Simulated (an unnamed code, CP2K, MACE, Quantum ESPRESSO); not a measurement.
# Bulk modulus of glassy 80GeO2-20CaO (mol %) (98 atoms) across programs

Aim: pressure against volume for glassy 80GeO2-20CaO (mol %) (98 atoms), with plane waves as the reference.

The results are calculated values.

**1. The cell**

The cell holds 98 atoms (28 Ge, 7 Ca and 63 O), with edges of 11.37, 11.37 and 11.37 Å. Recipe: 98 atoms (28 Ge, 7 Ca, 63 O) placed at random at 3.67 g/cm³, melted at 4000 K for 10 ps at fixed volume with the Morse and Coulomb pair potential with partial charges (Pedone, Malavasi, Menziani, Cormack and Segre, J. Phys. Chem. B 110, 11780 (2006)). Quenched from 3000 K to 300 K at 50 K/ps and fixed volume, held 10 ps at zero pressure. Then the atoms were relaxed with MACE MPA-0 medium in the fixed cell. Then the atoms were relaxed with CP2K double zeta, PBE.

Bonds by pair of elements; cutoffs follow the first minimum of g(r), held within bounds set by covalent radii, and pairs that aren't listed don't count as bonded:

```
pair A-B  cutoff (Å)  bonds  mean length (Å)  spread (Å)  shortest (Å)  B about A  A about B
    O-Ge        2.27    115             1.80       0.059          1.69       1.82       4.11
    O-Ca        2.83     39             2.43       0.151          2.17      0.619       5.57
```

The cutoff for O-Ca falls short of the minimum of g(r), so counts run low and odd coordinations can be artefacts.

**2. The reference input**

Quantum ESPRESSO 7.5: Kohn-Sham DFT, PBE, SSSP efficiency 1.3.0 pseudopotentials, plane waves. Its input, pw.in, for the unchanged cell:

```
&control
  calculation = 'scf'
  pseudo_dir = './pseudo'
  outdir = './tmp'
  disk_io = 'none'
  tprnfor = .true.
  tstress = .true.
/
&system
  ibrav = 0
  nat = 98
  ntyp = 3
  ecutwfc = 60
  ecutrho = 480
  nosym = .true.
  occupations = 'smearing'
  smearing = 'fd'
  degauss = 0.003675
/
&electrons
  conv_thr = 4.9e-07
  electron_maxstep = 100
  mixing_beta = 0.4
  mixing_mode = 'plain'
  diagonalization = 'david'
/
ATOMIC_SPECIES
Ge 72.630 Ge.upf
Ca 40.078 Ca.upf
O 15.999 O.upf
CELL_PARAMETERS angstrom
11.37166 0.00000 0.00000
0.00000 11.37166 0.00000
0.00000 0.00000 11.37166
ATOMIC_POSITIONS crystal
Ge 0.61870 0.49692 0.09866
Ge 0.36140 0.94069 0.57308
Ge 0.93895 0.72603 0.47289
Ge 0.31472 0.40324 0.81275
[... 92 atom lines left out ...]
O 0.77478 0.25411 0.23362
O 0.60007 0.09373 0.15919
K_POINTS gamma
```

```console
$ OMP_NUM_THREADS=1 mpirun -np 4 pw.x -in pw.in > output.txt
```

Wall time 5.3 min (4 MPI ranks of Arm Neoverse V2, shared host); peak memory 5.1 GiB.

It converged with an r.m.s. force component of 0.082 eV/Å and a pressure of -1.8 GPa.

**3. The levels**

Every level solves the same cells as single points. CPU time is summed over a level's finished runs, on a host shared with the other runs, so it is rough; the force column is the median over cells of the r.m.s. difference of force components from the reference.

| level | basis or training data | k-points | runs finished | CPU time | peak memory (GiB) | force difference (meV/Å) |
| --- | --- | --- | --- | --- | --- | --- |
| QE, PBE | plane waves, SSSP efficiency, 60/480 Ry | Γ | 5 of 5 | 1.9 h | 5.5 | reference |
| MACE MPA-0 medium | trained on PBE(+U) plane-wave data | - | 5 of 5 | - | - | 60 |

Runs without a converged result: CP2K 2026.2, 1 relaxation (not converged). A level enters a table below only where it finished every cell that the table needs.

The reference's own r.m.s. force component runs from 82 to 90 meV/Å over these cells.

**4. Pressure against volume**

The cell is scaled evenly, and at each volume CP2K double zeta, PBE relaxes the atoms again before the single points. The unchanged volume is 15.005 Å³ an atom. Pressures in GPa:

```csv
level,-6 %,-3 %,0,+3 %,+6 %
"QE, PBE",0.96,-0.32,-1.82,-3.15,-3.08
MACE MPA-0 medium,1.28,-0.02,-1.50,-2.82,-2.76
```

Energy less that of the unchanged cell at the same level, in meV an atom:

```csv
level,-6 %,-3 %,+3 %,+6 %
"QE, PBE",2.42,-0.94,4.41,6.21
MACE MPA-0 medium,3.29,-0.64,4.16,6.16
```

**5. Moduli**

From the three volumes nearest the unchanged one: B from the slope of pressure against ln V and from the curvature of the energy, the pressure that the slope of the energy implies, and the volume change at which the printed pressure crosses zero (a dash if it doesn't within the range).

| level | B from pressures (GPa) | B from energies (GPa) | printed pressure (GPa) | pressure from energies (GPa) | zero pressure at (%) |
| --- | --- | --- | --- | --- | --- |
| QE, PBE | 47.2 | 41.1 | -1.82 | -0.95 | -3.8 |
| MACE MPA-0 medium | 46.6 | 41.8 | -1.50 | -0.85 | -3.0 |

As a check by hand on the reference: from -3 to +3 % the pressure falls by 2.83 GPa while ln V grows by 0.0600, a ratio of 47.2 GPa.

Gap between the highest filled and the lowest empty level on the runs' k-points, in eV:

```
  level  -6 %  -3 %     0  +3 %  +6 %
QE, PBE  1.73  1.77  1.69  1.59  1.72
```

**6. Outcome**

The plane-wave reference (PBE) gives a bulk modulus of 47.2 GPa from its pressures, at a volume where its pressure is -1.82 GPa; that pressure crosses zero at -3.8 %. Learned potentials: MACE MPA-0 medium 46.6 GPa (-1 %); its pressure lies +0.32 GPa from the reference's. Moduli from the energies run from 41 to 42 GPa and part from those from pressures by as much as -13 % (QE, PBE); they rest on small differences of energy, and for levels other than CP2K double zeta, PBE they hold the work of leftover forces.

The reference's gap changes unevenly as the cell grows, from 1.73 eV at -6 % to 1.72 eV at +6 %.

**Limits.** The atoms follow CP2K double zeta, PBE, not each level's own minimum, so these moduli only approach relaxed ones and hang on that choice. Three points at finite strain give rough moduli, at the given volume rather than at zero pressure. Pressures at a fixed plane-wave cutoff or in a small atom-centred basis hold some basis error. The quench rate of 50 K/ps is many orders above laboratory rates, so the cell is likely richer in defects and strain than a real sample. The reference samples only Γ, in a cell whose shortest periodic width is 11 Å. The reference isn't exact: its cutoffs and mesh weren't converged further here. Spin–orbit coupling is left out. Where levels are smeared, the DFT runs use Fermi–Dirac occupations at 580 K (0.05 eV), and energies are free energies. Some relaxations stopped short of their force threshold.

[Logs are printed without paths, hosts, clocks, repeated set-up lines and the standing remarks that a program may print on its own settings, such as how far it seeks lower states.]

[Hosts, paths, dates, database ids (printed as entryN), source tags and the programs' standing remarks are cut or masked in the printed files.]
